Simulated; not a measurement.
Entries from a set of simulations; values are calculated unless marked as measured.

```yaml
crystal:
  lattice:
    - [0.0, 7.596951, 7.596951]
    - [7.596951, 0.0, 7.596951]
    - [7.596951, 7.596951, 0.0]
  atoms:
    - { symbol: Ba, position: [0.21081529, 0.78918471, 0.21081529] }
    - { symbol: Ba, position: [0.21081529, 0.78918471, 0.78918471] }
    - { symbol: Ba, position: [0.21081529, 0.21081529, 0.78918471] }
    - { symbol: Ba, position: [0.78918471, 0.21081529, 0.21081529] }
    - { symbol: Ba, position: [0.78918471, 0.78918471, 0.21081529] }
    - { symbol: Ba, position: [0.78918471, 0.21081529, 0.78918471] }
    - { symbol: Mg, position: [0.62303953, 0.62303953, 0.62303953] }
    - { symbol: Mg, position: [0.17747574, 0.46757278, 0.17747574] }
    - { symbol: Mg, position: [0.0, 0.5, 0.5] }
    - { symbol: Mg, position: [0.5, 0.5, 0.5] }
    - { symbol: Mg, position: [0.82252426, 0.82252426, 0.82252426] }
    - { symbol: Mg, position: [0.82252426, 0.82252426, 0.53242722] }
    - { symbol: Mg, position: [0.17747574, 0.17747574, 0.46757278] }
    - { symbol: Mg, position: [0.62303953, 0.62303953, 0.13088141] }
    - { symbol: Mg, position: [0.37696047, 0.86911859, 0.37696047] }
    - { symbol: Mg, position: [0.5, 0.5, 0.0] }
    - { symbol: Mg, position: [0.13088141, 0.62303953, 0.62303953] }
    - { symbol: Mg, position: [0.86911859, 0.37696047, 0.37696047] }
    - { symbol: Mg, position: [0.82252426, 0.53242722, 0.82252426] }
    - { symbol: Mg, position: [0.17747574, 0.17747574, 0.17747574] }
    - { symbol: Mg, position: [0.46757278, 0.17747574, 0.17747574] }
    - { symbol: Mg, position: [0.5, 0.0, 0.5] }
    - { symbol: Mg, position: [0.62303953, 0.13088141, 0.62303953] }
    - { symbol: Mg, position: [0.37696047, 0.37696047, 0.37696047] }
    - { symbol: Mg, position: [0.37696047, 0.37696047, 0.86911859] }
    - { symbol: Mg, position: [0.5, 0.0, 0.0] }
    - { symbol: Mg, position: [0.53242722, 0.82252426, 0.82252426] }
    - { symbol: Mg, position: [0.0, 0.5, 0.0] }
    - { symbol: Mg, position: [0.0, 0.0, 0.5] }
basis:
  ecutwfc: 420
  xc_grid: 2
hamiltonian:
  xc: pbesol
  pseudopotentials: { kind: paw, paw: { folder: soft_1 }, xc_functional: pbe }
kpoints:
  mp_grid: { grid: [5, 5, 5] }
scf:
  occupations: { method: fermi_dirac, width: 0.05 }
  max_iter: 150
output:
  forces: true
  stress: true
relax:
  f_tol: 0.01
  max_steps: 60
  cell: {}
checkpoint:
  write: "../pbesol.run"
  compress: false
  write_wavefunctions: false
  write_every: 100000
# title: Ba6Mg23 (Fm-3m): relaxation for a chemical potential
# method: plane-wave PAW DFT, PBEsol; relaxation of a reference phase for chemical potentials; PAW set soft_1
# program: unnamed code
# settings: cutoff 420 eV, 5×5×5 k-mesh, smearing width 0.05 eV, PAW set soft 1
# cost: 1 run, 83 s in all on 4 threads of Arm Neoverse V1, shared host (the runs of this entry)
# formation energy from Ba (bcc) and Mg (hcp): -0.083 eV/atom
# volume per atom, start and end: 30.24 and 29.36 Å³
# cell vectors at the end, lengths: 10.639, 10.639, 10.639 Å
```

Wall times in the study that this comes from, which may hold more runs than are used here (cell relaxation, PBEsol, cutoff 420 eV), all on 2 threads of Arm Neoverse V2, shared host:

| formula | atoms | k-mesh | wall time |
| --- | --- | --- | --- |
| Mg | 2 | 14×14×8 | 5.9 s |
| Ba | 1 | 11×11×11 | 4.8 s |

[Logs are printed without paths, hosts, clocks, repeated set-up lines and the standing remarks that a program may print on its own settings, such as how far it seeks lower states.]

[Hosts, paths, dates, database ids (printed as entryN), source tags and the programs' standing remarks are cut or masked in the printed files.]
